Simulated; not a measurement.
# V_Al-H (0) in a 80-atom cell of Al2O3 (R-3c)

How does the lattice of Al2O3 (R-3c) respond to V_Al-H at charge 0, and which states lie at the filling edge? The model is a cell of 80 host atoms with 1 Al taken out and 1 H put in.

Program: an electronic-structure code. Level of theory: plane-wave PAW DFT, PBEsol; relaxation and single points of a defect supercell. Results are calculated unless marked as measured.

## (1) The starting structure

The cell holds 80 atoms: 31 Al, 48 O and 1 H. Cell: a = 10.280 Å, b = 10.280 Å, c = 10.280 Å, α = 55.3°, β = 55.3°, γ = 55.3°. It derives from Al2O3 (space group R-3c). Nearest the centre at fractional (0.426, 0.426, 0.426): H80 at 0.87 Å, O25 at 1.86 Å, O19 at 1.86 Å, O48 at 1.86 Å, O17 at 1.97 Å, O24 at 1.97 Å, O46 at 1.97 Å, Al1 at 2.66 Å.

The host's dielectric constants go in as inputs: (3.30, 3.30, 3.26) for the electrons alone, (9.72, 9.72, 11.81) with the ions, computed on the host (DFPT, PBEsol).

The cell's shortest repeat is 9.5 Å.

## (2) Relaxing the atoms, PBEsol

Each atom starts 0.05 Å or so off its site in a random direction. Forces are taken at one point at (¼, ¼, ¼).

File q0.relax/input.yaml:

```yaml
crystal:
  lattice:
    - [4.77386743, 2.75619364, 8.67653806]
    - [-4.77386743, 2.75619364, 8.67653806]
    - [0.0, -5.51238729, 8.67653806]
  atoms:
    - { symbol: Al, position: [0.32396044, 0.32396044, 0.32396044] }
    - { symbol: Al, position: [0.07396044, 0.07396044, 0.07396044] }
    - { symbol: Al, position: [0.17603956, 0.17603956, 0.17603956] }
    - { symbol: O, position: [0.22207012, 0.02792988, 0.375] }
    - { symbol: O, position: [0.47207012, 0.125, 0.27792988] }
    - { symbol: O, position: [0.02792988, 0.375, 0.22207012] }
    - { symbol: O, position: [0.375, 0.22207012, 0.02792988] }
    - { symbol: O, position: [0.125, 0.27792988, 0.47207012] }
    - { symbol: O, position: [0.27792988, 0.47207012, 0.125] }
    - { symbol: Al, position: [0.32396044, 0.32396044, 0.82396044] }
    - { symbol: Al, position: [0.42603956, 0.42603956, 0.92603956] }
    - { symbol: Al, position: [0.07396044, 0.07396044, 0.57396044] }
    - { symbol: Al, position: [0.17603956, 0.17603956, 0.67603956] }
    - { symbol: O, position: [0.22207012, 0.02792988, 0.875] }
    - { symbol: O, position: [0.47207012, 0.125, 0.77792988] }
    - { symbol: O, position: [0.02792988, 0.375, 0.72207012] }
    - { symbol: O, position: [0.375, 0.22207012, 0.52792988] }
    - { symbol: O, position: [0.125, 0.27792988, 0.97207012] }
    - { symbol: O, position: [0.27792988, 0.47207012, 0.625] }
    - { symbol: Al, position: [0.32396044, 0.82396044, 0.32396044] }
    - { symbol: Al, position: [0.42603956, 0.92603956, 0.42603956] }
    - { symbol: Al, position: [0.07396044, 0.57396044, 0.07396044] }
    - { symbol: Al, position: [0.17603956, 0.67603956, 0.17603956] }
    - { symbol: O, position: [0.22207012, 0.52792988, 0.375] }
    - { symbol: O, position: [0.47207012, 0.625, 0.27792988] }
    - { symbol: O, position: [0.02792988, 0.875, 0.22207012] }
    - { symbol: O, position: [0.375, 0.72207012, 0.02792988] }
    - { symbol: O, position: [0.125, 0.77792988, 0.47207012] }
    - { symbol: O, position: [0.27792988, 0.97207012, 0.125] }
    - { symbol: Al, position: [0.32396044, 0.82396044, 0.82396044] }
    - { symbol: Al, position: [0.42603956, 0.92603956, 0.92603956] }
    - { symbol: Al, position: [0.07396044, 0.57396044, 0.57396044] }
    - { symbol: Al, position: [0.17603956, 0.67603956, 0.67603956] }
    - { symbol: O, position: [0.22207012, 0.52792988, 0.875] }
    - { symbol: O, position: [0.47207012, 0.625, 0.77792988] }
    - { symbol: O, position: [0.02792988, 0.875, 0.72207012] }
    - { symbol: O, position: [0.375, 0.72207012, 0.52792988] }
    - { symbol: O, position: [0.125, 0.77792988, 0.97207012] }
    - { symbol: O, position: [0.27792988, 0.97207012, 0.625] }
    - { symbol: Al, position: [0.82396044, 0.32396044, 0.32396044] }
    - { symbol: Al, position: [0.92603956, 0.42603956, 0.42603956] }
    - { symbol: Al, position: [0.57396044, 0.07396044, 0.07396044] }
    - { symbol: Al, position: [0.67603956, 0.17603956, 0.17603956] }
    - { symbol: O, position: [0.72207012, 0.02792988, 0.375] }
    - { symbol: O, position: [0.97207012, 0.125, 0.27792988] }
    - { symbol: O, position: [0.52792988, 0.375, 0.22207012] }
    - { symbol: O, position: [0.875, 0.22207012, 0.02792988] }
    - { symbol: O, position: [0.625, 0.27792988, 0.47207012] }
    - { symbol: O, position: [0.77792988, 0.47207012, 0.125] }
    - { symbol: Al, position: [0.82396044, 0.32396044, 0.82396044] }
    - { symbol: Al, position: [0.92603956, 0.42603956, 0.92603956] }
    - { symbol: Al, position: [0.57396044, 0.07396044, 0.57396044] }
    - { symbol: Al, position: [0.67603956, 0.17603956, 0.67603956] }
    - { symbol: O, position: [0.72207012, 0.02792988, 0.875] }
    - { symbol: O, position: [0.97207012, 0.125, 0.77792988] }
    - { symbol: O, position: [0.52792988, 0.375, 0.72207012] }
    - { symbol: O, position: [0.875, 0.22207012, 0.52792988] }
    - { symbol: O, position: [0.625, 0.27792988, 0.97207012] }
    - { symbol: O, position: [0.77792988, 0.47207012, 0.625] }
    - { symbol: Al, position: [0.82396044, 0.82396044, 0.32396044] }
    - { symbol: Al, position: [0.92603956, 0.92603956, 0.42603956] }
    - { symbol: Al, position: [0.57396044, 0.57396044, 0.07396044] }
    - { symbol: Al, position: [0.67603956, 0.67603956, 0.17603956] }
    - { symbol: O, position: [0.72207012, 0.52792988, 0.375] }
    - { symbol: O, position: [0.97207012, 0.625, 0.27792988] }
    - { symbol: O, position: [0.52792988, 0.875, 0.22207012] }
    - { symbol: O, position: [0.875, 0.72207012, 0.02792988] }
    - { symbol: O, position: [0.625, 0.77792988, 0.47207012] }
    - { symbol: O, position: [0.77792988, 0.97207012, 0.125] }
    - { symbol: Al, position: [0.82396044, 0.82396044, 0.82396044] }
    - { symbol: Al, position: [0.92603956, 0.92603956, 0.92603956] }
    - { symbol: Al, position: [0.57396044, 0.57396044, 0.57396044] }
    - { symbol: Al, position: [0.67603956, 0.67603956, 0.67603956] }
    - { symbol: O, position: [0.72207012, 0.52792988, 0.875] }
    - { symbol: O, position: [0.97207012, 0.625, 0.77792988] }
    - { symbol: O, position: [0.52792988, 0.875, 0.72207012] }
    - { symbol: O, position: [0.875, 0.72207012, 0.52792988] }
    - { symbol: O, position: [0.625, 0.77792988, 0.97207012] }
    - { symbol: O, position: [0.77792988, 0.97207012, 0.625] }
    - { symbol: H, position: [0.518791, 0.357068, 0.447435] }
  host:
    repeats: [2, 2, 2]
    atoms:
      - { symbol: Al, position: [0.64792089, 0.64792089, 0.64792089] }
      - { symbol: Al, position: [0.85207911, 0.85207911, 0.85207911] }
      # ... 8 more atoms of the perfect host
basis:
  ecutwfc: 420
  xc_grid: 2
hamiltonian:
  xc: pbesol
kpoints:
  mp_grid: { grid: [1, 1, 1], shift: [0.25, 0.25, 0.25] }
scf:
  occupations: { method: fixed }
  max_iter: 80
output:
  forces: true
  charged_corrections:
    epsilon: [3.3, 3.3, 3.26]
    static_epsilon: [9.72, 9.72, 11.81]
    defect_position: [0.426048, 0.426048, 0.426048]
relax:
  f_tol: 0.02
  max_steps: 80
  random_displacement: { amplitude: 0.05, seed: 6043 }
checkpoint:
  write: "../q0.relax.run"
  compress: false
  write_wavefunctions: true
  write_every: 100000
```

The run is started by

```
> dft run input.yaml --threads 8 --pin off --max-ram 22609MiB --backend cpu --events-out ev --progress --plain --runs-dir out
```

Numbers of over 12 decimals in the logs are rounded to 6 here.

What it wrote:

```text
[... repeated set-up lines and file paths are left out, and long positions are rounded to six places ...]
Engine: dft, aarch64-unknown-linux-gnu
Pseudopotentials: kind: paw
Pseudopotential: Al, paw, valence charge 3, recommended cutoff 420 eV (normal), Al.paw
Pseudopotential: O, paw, valence charge 6, recommended cutoff 420 eV (normal), O.paw
Pseudopotential: H, paw, valence charge 1, recommended cutoff 420 eV (normal), H.paw
Functional definition: PBEsol
  exchange = pbesol_x
  correlation = pbesol_c
Crystal: 80 atoms, lattice volume = 684.980 Å³
Basis set: ecut = 420 eV, 13367 PW (Γ), exchange–correlation on 144×144×144 points (8 copies of the dense FFT grid, shifted against one another)
Bands: 271, of which v1, the nominal top of the filled ones, is band 191 counted from 1 (190 counted from 0)
Symmetry: 1 space group operations
k-points: 1
Non-local potential: Al, projectors of the file, l = 0: 2, l = 1: 2, l = 2: 1
Non-local potential: O, projectors of the file, l = 0: 2, l = 1: 2, l = 2: 1
Non-local potential: H, projectors of the file, l = 0: 2, l = 1: 1
PAW form: soft (Blöchl's): semilocal exchange-correlation on the pseudo side does not see the compensation charge
PAW frozen core: Al, regenerated for the run's functional, and the local potential with it (the file was generated under x = pbe(κ = 0.804, μ = 0.219515), c = pbe(β = 0.066725))
PAW frozen core: O, regenerated for the run's functional, and the local potential with it (the file was generated under x = pbe(κ = 0.804, μ = 0.219515), c = pbe(β = 0.066725))
PAW one-centre angular grid: Al, 110 points (default); XC on 64 Gauss nodes
PAW one-centre angular grid: O, 110 points (default); XC on 64 Gauss nodes
PAW one-centre angular grid: H, 110 points (default); XC on 64 Gauss nodes
Initial density: superposition of atomic densities (neutral atoms: chi_scale 0, normalization atom), corrected by the library's trained network
Initial wavefunctions: pseudopotential atomic-orbital guess
Functional: x = pbesol(κ = 0.804, μ = 0.123457), c = pbesol(β = 0.046)
SCF iter   1: F=—  HF=-43310.197795 eV  |F-HF|=—  |Δ(HF+E_count)|=         —  Δρ=3.21e-2  dr2=9.10e0  ethr=1.77e-3  ⟨swp⟩=5.0  Hψ=859  notcnv=0  defer=78
preconditioner: auto → Resta (q_TF=auto, 2.475 Å⁻¹)  ε∞=3.6  [insulator: Δε(μ)=0.045 eV  Ē_g=17.241 eV  n_scr=174 (ndim 8)  ℏωp=27.7 eV  f_vac=0.000  ε∞_Penn≈3.6]
SCF iter   2: F=—  HF=-43310.820819 eV  |F-HF|=—  |Δ(HF+E_count)|=   6.23e-1  Δρ=3.91e-2  dr2=1.07e1  ethr=1.77e-3  ⟨swp⟩=2.0  Hψ=466  notcnv=0  defer=78
SCF iter   3: F=—  HF=-43309.593149 eV  |F-HF|=—  |Δ(HF+E_count)|=    1.23e0  Δρ=3.16e-2  dr2=8.40e0  ethr=1.77e-3  ⟨swp⟩=2.0  Hψ=428  notcnv=0  defer=78
SCF iter   4: F=—  HF=-43309.125821 eV  |F-HF|=—  |Δ(HF+E_count)|=   4.67e-1  Δρ=2.65e-2  dr2=5.54e0  ethr=1.77e-3  ⟨swp⟩=2.0  Hψ=343  notcnv=0  defer=77
SCF iter   5: F=—  HF=-43309.232321 eV  |F-HF|=—  |Δ(HF+E_count)|=   1.07e-1  Δρ=2.87e-2  dr2=6.47e0  ethr=1.45e-3  ⟨swp⟩=2.0  Hψ=280  notcnv=0  defer=76
SCF iter   6: F=—  HF=-43308.860757 eV  |F-HF|=—  |Δ(HF+E_count)|=   3.72e-1  Δρ=1.41e-2  dr2=1.48e0  ethr=1.45e-3  ⟨swp⟩=2.0  Hψ=196  notcnv=0  defer=76
SCF iter   7: F=—  HF=-43309.107280 eV  |F-HF|=—  |Δ(HF+E_count)|=   2.47e-1  Δρ=2.89e-2  dr2=6.81e0  ethr=3.87e-4  ⟨swp⟩=3.0  Hψ=426  notcnv=0  defer=78  recentre
SCF iter   8: F=—  HF=-43308.795284 eV  |F-HF|=—  |Δ(HF+E_count)|=   3.12e-1  Δρ=9.37e-3  dr2=6.79e-1  ethr=3.87e-4  ⟨swp⟩=2.0  Hψ=342  notcnv=0  defer=77
SCF iter   9: F=—  HF=-43308.981556 eV  |F-HF|=—  |Δ(HF+E_count)|=   1.86e-1  Δρ=3.10e-2  dr2=7.56e0  ethr=1.78e-4  ⟨swp⟩=3.0  Hψ=282  notcnv=0  defer=77  recentre
SCF iter  10: F=—  HF=-43308.797602 eV  |F-HF|=—  |Δ(HF+E_count)|=   1.84e-1  Δρ=1.15e-2  dr2=9.79e-1  ethr=1.78e-4  ⟨swp⟩=2.0  Hψ=342  notcnv=0  defer=77
SCF iter  11: F=—  HF=-43308.782009 eV  |F-HF|=—  |Δ(HF+E_count)|=   1.56e-2  Δρ=8.62e-3  dr2=5.98e-1  ethr=1.78e-4  ⟨swp⟩=2.0  Hψ=196  notcnv=0  defer=76
SCF iter  12: F=—  HF=-43308.772547 eV  |F-HF|=—  |Δ(HF+E_count)|=   9.46e-3  Δρ=3.42e-3  dr2=8.66e-2  ethr=1.56e-4  ⟨swp⟩=1.0  Hψ=195  notcnv=0  defer=76
SCF iter  13: F=—  HF=-43308.773076 eV  |F-HF|=—  |Δ(HF+E_count)|=   5.29e-4  Δρ=5.12e-3  dr2=1.98e-1  ethr=2.27e-5  ⟨swp⟩=2.0  Hψ=196  notcnv=0  defer=76  recentre
SCF iter  14: F=—  HF=-43308.771266 eV  |F-HF|=—  |Δ(HF+E_count)|=   1.81e-3  Δρ=2.48e-3  dr2=4.98e-2  ethr=2.27e-5  ⟨swp⟩=2.0  Hψ=196  notcnv=0  defer=76
SCF iter  15: F=—  HF=-43308.770087 eV  |F-HF|=—  |Δ(HF+E_count)|=   1.18e-3  Δρ=1.20e-3  dr2=1.09e-2  ethr=1.30e-5  ⟨swp⟩=1.0  Hψ=195  notcnv=0  defer=76
SCF iter  16: F=—  HF=-43308.769860 eV  |F-HF|=—  |Δ(HF+E_count)|=   2.27e-4  Δρ=4.31e-4  dr2=7.83e-4  ethr=2.86e-6  ⟨swp⟩=1.0  Hψ=195  notcnv=0  defer=76
SCF iter  17: F=—  HF=-43308.770663 eV  |F-HF|=—  |Δ(HF+E_count)|=   8.04e-4  Δρ=1.73e-3  dr2=2.13e-2  ethr=2.05e-7  ⟨swp⟩=2.0  Hψ=418  notcnv=0  defer=76
SCF iter  18: F=—  HF=-43308.770396 eV  |F-HF|=—  |Δ(HF+E_count)|=   2.67e-4  Δρ=1.03e-3  dr2=8.04e-3  ethr=2.05e-7  ⟨swp⟩=2.0  Hψ=342  notcnv=0  defer=76
SCF iter  19: F=—  HF=-43308.770296 eV  |F-HF|=—  |Δ(HF+E_count)|=   1.01e-4  Δρ=3.43e-4  dr2=8.23e-4  ethr=2.05e-7  ⟨swp⟩=1.0  Hψ=195  notcnv=0  defer=76
SCF iter  20: F=—  HF=-43308.770291 eV  |F-HF|=—  |Δ(HF+E_count)|=   4.47e-6  Δρ=1.89e-4  dr2=3.05e-4  ethr=2.05e-7  ⟨swp⟩=1.0  Hψ=195  notcnv=0  defer=76
SCF iter  21: F=—  HF=-43308.770289 eV  |F-HF|=—  |Δ(HF+E_count)|=   1.78e-6  Δρ=2.64e-4  dr2=5.74e-4  ethr=8.00e-8  ⟨swp⟩=1.0  Hψ=195  notcnv=0  defer=76
SCF iter  22: F=—  HF=-43308.770283 eV  |F-HF|=—  |Δ(HF+E_count)|=   6.98e-6  Δρ=7.92e-5  dr2=5.19e-5  ethr=8.00e-8  ⟨swp⟩=1.0  Hψ=195  notcnv=0  defer=76
SCF iter  23: F=-43308.770280 eV  HF=-43308.770282 eV  |F-HF|=1.97e-6  |Δ(HF+E_count)|=   7.58e-7  Δρ=1.79e-5  dr2=2.28e-6  ethr=2.62e-9  ⟨swp⟩=2.0  Hψ=621  notcnv=0
SCF 1 converged in 23 iterations: F = -43308.770280 eV  dr2 = 2.28e-6
  greatest PAW one-centre occupation: 0.864 electrons in one spin orbital (limit 2), on the O atom at site 24 (counted from 0), in its partial waves of l = 0
relax step   1: F+E_penalty+E_count = -43308.77027978 eV  Δ(F+E_penalty+E_count) = +0.000e0 eV  max|allowed force component| = 2.973e0 eV/Å  Δτ_max = 0.0000 Å  (23 SCF iters, dr2 threshold 1.00e-5 eV, accepted)
[... the SCF cycles and remarks between the steps are left out from here to the last step ...]
relax step   2: F+E_penalty+E_count = -43310.88472304 eV  Δ(F+E_penalty+E_count) = -2.114e0 eV  max|allowed force component| = 2.200e0 eV/Å  Δτ_max = 0.1265 Å  (15 SCF iters, dr2 threshold 1.00e-4 eV, accepted)
relax step   3: F+E_penalty+E_count = -43311.92718742 eV  Δ(F+E_penalty+E_count) = -1.042e0 eV  max|allowed force component| = 8.776e-1 eV/Å  Δτ_max = 0.1949 Å  (17 SCF iters, dr2 threshold 1.00e-4 eV, accepted)
relax step   4: F+E_penalty+E_count = -43312.03367395 eV  Δ(F+E_penalty+E_count) = -1.065e-1 eV  max|allowed force component| = 2.664e0 eV/Å  Δτ_max = 0.2000 Å  (12 SCF iters, dr2 threshold 1.00e-4 eV, accepted)
relax step   5: F+E_penalty+E_count = -43312.12072611 eV  Δ(F+E_penalty+E_count) = -8.705e-2 eV  max|allowed force component| = 3.285e-1 eV/Å  Δτ_max = 0.1025 Å  (14 SCF iters, dr2 threshold 1.00e-4 eV, accepted)
relax step   6: F+E_penalty+E_count = -43312.12250940 eV  Δ(F+E_penalty+E_count) = -1.783e-3 eV  max|allowed force component| = 5.881e-2 eV/Å  Δτ_max = 0.0162 Å  (12 SCF iters, dr2 threshold 6.75e-6 eV, accepted)
SCF iter   1: F=—  HF=-43312.124355 eV  |F-HF|=—  |Δ(HF+E_count)|=         —  Δρ=6.34e-4  dr2=3.01e-3  ethr=5.17e-5  ⟨swp⟩=4.0  Hψ=482  notcnv=0  defer=78
SCF iter   2: F=—  HF=-43312.128081 eV  |F-HF|=—  |Δ(HF+E_count)|=   3.73e-3  Δρ=4.48e-3  dr2=2.03e-1  ethr=7.88e-7  ⟨swp⟩=3.0  Hψ=470  notcnv=0  defer=78
SCF iter   3: F=—  HF=-43312.124962 eV  |F-HF|=—  |Δ(HF+E_count)|=   3.12e-3  Δρ=2.17e-3  dr2=4.64e-2  ethr=7.88e-7  ⟨swp⟩=2.0  Hψ=344  notcnv=0  defer=78
SCF iter   4: F=—  HF=-43312.125369 eV  |F-HF|=—  |Δ(HF+E_count)|=   4.07e-4  Δρ=2.43e-3  dr2=5.09e-2  ethr=7.88e-7  ⟨swp⟩=2.0  Hψ=344  notcnv=0  defer=78
SCF iter   5: F=—  HF=-43312.124015 eV  |F-HF|=—  |Δ(HF+E_count)|=   1.35e-3  Δρ=3.86e-4  dr2=1.21e-3  ethr=7.88e-7  ⟨swp⟩=2.0  Hψ=343  notcnv=0  defer=78
SCF iter   6: F=—  HF=-43312.123982 eV  |F-HF|=—  |Δ(HF+E_count)|=   3.30e-5  Δρ=1.79e-4  dr2=2.53e-4  ethr=3.16e-7  ⟨swp⟩=1.0  Hψ=196  notcnv=0  defer=78
SCF iter   7: F=—  HF=-43312.123956 eV  |F-HF|=—  |Δ(HF+E_count)|=   2.61e-5  Δρ=1.14e-4  dr2=8.35e-5  ethr=6.61e-8  ⟨swp⟩=1.0  Hψ=196  notcnv=0  defer=78
SCF iter   8: F=—  HF=-43312.124497 eV  |F-HF|=—  |Δ(HF+E_count)|=   5.41e-4  Δρ=5.41e-5  dr2=1.36e-5  ethr=2.19e-8  ⟨swp⟩=1.0  Hψ=271  notcnv=0  defer=78
SCF iter   9: F=—  HF=-43312.124496 eV  |F-HF|=—  |Δ(HF+E_count)|=   1.19e-6  Δρ=3.12e-5  dr2=4.57e-6  ethr=3.56e-9  ⟨swp⟩=2.0  Hψ=197  notcnv=0  defer=78
SCF iter  10: F=—  HF=-43312.124496 eV  |F-HF|=—  |Δ(HF+E_count)|=   3.41e-7  Δρ=8.34e-6  dr2=3.40e-7  ethr=1.20e-9  ⟨swp⟩=3.0  Hψ=388  notcnv=0  defer=78
SCF iter  11: F=—  HF=-43312.124496 eV  |F-HF|=—  |Δ(HF+E_count)|=   1.95e-8  Δρ=4.29e-6  dr2=1.50e-7  ethr=8.89e-11  ⟨swp⟩=3.0  Hψ=388  notcnv=0  defer=78
SCF iter  12: F=—  HF=-43312.124496 eV  |F-HF|=—  |Δ(HF+E_count)|=   5.50e-8  Δρ=1.64e-5  dr2=2.67e-6  ethr=2.62e-11  ⟨swp⟩=4.0  Hψ=615  notcnv=0  recentre
SCF iter  13: F=-43312.124496 eV  HF=-43312.124496 eV  |F-HF|=2.71e-8  |Δ(HF+E_count)|=   5.01e-8  Δρ=2.06e-6  dr2=3.36e-8  ethr=2.62e-11  ⟨swp⟩=2.0  Hψ=621  notcnv=0
SCF 7 converged in 13 iterations: F = -43312.124496 eV  dr2 = 3.36e-8
relax step   7: F+E_penalty+E_count = -43312.12449590 eV  Δ(F+E_penalty+E_count) = -1.986e-3 eV  max|allowed force component| = 1.355e-2 eV/Å  Δτ_max = 0.0087 Å  (13 SCF iters, accepted)
NSCF: frozen V_eff on 1 k-points
the band table was solved once a step of the walk had ended and its energy, with any forces and stress, was formed, with the checks that follow a solve (1402 applications of the Hamiltonian). They found nothing against the state; [...]
SCF converged after 13 iterations
Free energy (F): -43312.124496 eV
Harris-Foulkes:  -43312.124496 eV  (|F-HF|=2.71e-8)
Internal energy: -43312.124496 eV  (E = F + TS)
E sigma→0 (E₀):  -43312.124496 eV
Fermi energy:    7.397040 eV
--- Per-component energies (eV) ---
  E_band       = 361.033470
  E_kinetic    = 9401.626957
  E_local      = -15992.443323  (includes V_loc(G=0)·N_el)
  E_nonlocal   = 2607.543970
  E_hartree    = 5858.837996
  E_xc         = -4808.827542
  E_vxc        = -5513.263754  (∫ρ·V_xc dr)
  E_paw        = -21439.204406  (= ΣΔE_a)
  E_vpaw       = -1860.226136  (= ΣTr[D̂ρ^β])
  E_aug_tail   = 0.119805  (compensation charges beyond the density's cutoff)
  E_ewald      = -18942.065083
  E_core_change = 2.287129  (= ΣΔE_core)
  E_smearing   = -0.000000  (= −TS)
  E_closure    = 0.000000  (closes the sum)
  Σ components = -43312.124496   (vs F -43312.124496, Δ=0.00e0)
--- Forces (eV/Å), atoms counted from 1 ---
  atom   1  Al     0.00228499     0.00269434     0.00128522
  atom   2  Al     0.00150248    -0.00085482     0.00478156
  [... 14 atoms left out ...]
  atom  17  O     -0.00611038     0.00093127    -0.00224685
  [... 1 atom left out ...]
  atom  19  O     -0.00036275     0.00400083    -0.00612178
  [... 4 atoms left out ...]
  atom  24  O      0.00080238     0.00279472     0.00200291
  atom  25  O      0.00372532    -0.00104592    -0.00092991
  [... 6 atoms left out ...]
  atom  32  Al     0.00027479     0.00246697    -0.00162804
  [... 13 atoms left out ...]
  atom  46  O     -0.00094867    -0.00070389     0.00185011
  [... 1 atom left out ...]
  atom  48  O      0.00835871    -0.01355018    -0.00196417
  [... 13 atoms left out ...]
  atom  62  Al    -0.00027324    -0.00102746     0.00209753
  [... 17 atoms left out ...]
  atom  80  H      0.00043505     0.00566932     0.00296282
  max |Σ_I F_I| component: 3.60e-5 eV/Å
--- Band table (eV) ---
  k-point 0: bands = ["-11.8870", "-11.5086", "-11.1595", "-10.8306", [... 263 left out ...] "20.2758", "20.4249", "20.4443", "20.4823"]
--- Relaxed structure (7 steps of the walk, 7 accepted, 0 SCFs on fresh bases) ---
  F+E_penalty+E_count = -43312.12449590 eV   max|allowed force component| = 1.355e-2 eV/Å
  atoms:
    - { symbol: Al, position: [0.328201, 0.329412, 0.328217] }
    - { symbol: Al, position: [0.073342, 0.075040, 0.073698] }
    [... 14 atoms left out ...]
    - { symbol: O, position: [0.371722, 0.209700, 0.530733] }
    [... 1 atom left out ...]
    - { symbol: O, position: [0.265080, 0.476004, 0.638323] }
    [... 4 atoms left out ...]
    - { symbol: O, position: [0.207311, 0.532334, 0.370022] }
    - { symbol: O, position: [0.475452, 0.637502, 0.265477] }
    [... 6 atoms left out ...]
    - { symbol: Al, position: [0.086479, 0.570179, 0.566412] }
    [... 13 atoms left out ...]
    - { symbol: O, position: [0.530298, 0.372770, 0.207687] }
    [... 1 atom left out ...]
    - { symbol: O, position: [0.628516, 0.278401, 0.469654] }
    [... 13 atoms left out ...]
    - { symbol: Al, position: [0.568795, 0.568631, 0.084967] }
    [... 17 atoms left out ...]
    - { symbol: H, position: [0.526810, 0.382947, 0.456605] }
```

It took 51 s on 8 threads of Arm Neoverse V2, shared host; peak memory 1.4 GiB; 6 min of CPU time.

The steps of the relaxation:

```tsv
step	energy less that of the first step (eV)	largest force component (eV/Å)
1	0.0000	2.9727
2	-2.1144	2.1999
3	-3.1569	0.8776
4	-3.2634	2.6636
5	-3.3504	0.3285
6	-3.3522	0.0588
7	-3.3542	0.0136
```

The atoms that moved most (Å, from the sites as typed, ahead of the random displacement, the mean shift of all atoms taken out):

```tsv
atom	dx	dy	dz	length
H80	-0.079	0.039	0.370	0.380
O24	-0.085	-0.005	-0.137	0.162
O46	0.028	0.075	-0.128	0.151
O17	0.050	-0.063	-0.115	0.141
O19	-0.074	-0.102	0.034	0.131
O25	-0.037	0.108	0.026	0.117
Al1	0.000	-0.001	0.117	0.117
Al32	0.084	0.061	0.006	0.104
```

The largest force component ends at 0.0136 eV/Å, within the tolerance of 0.02 eV/Å. The energy fell by 3.35 eV, counted from the randomly displaced start.

The atoms nearest to the centre after the run:

```tsv
atom	distance (Å)
H80	1.028
O48	1.879
O25	1.982
O19	1.991
O17	2.103
O46	2.117
O24	2.132
Al1	2.536
```

Neighbours of the added atoms: H80: O48 0.99, O25 2.18, O19 2.24 Å.

[end of part 1 of 2]

[Logs are printed without paths, hosts, clocks, repeated set-up lines and the standing remarks that a program may print on its own settings, such as how far it seeks lower states.]

[Hosts, paths, dates, database ids (printed as entryN), source tags and the programs' standing remarks are cut or masked in the printed files.]

[A defect's name tells the site on which it was built; relaxed atoms can leave that site.]

[For some hosts the program warned that the k-mesh of the response run may be too coarse for force constants and the static dielectric constant; such warnings are not shown here.]
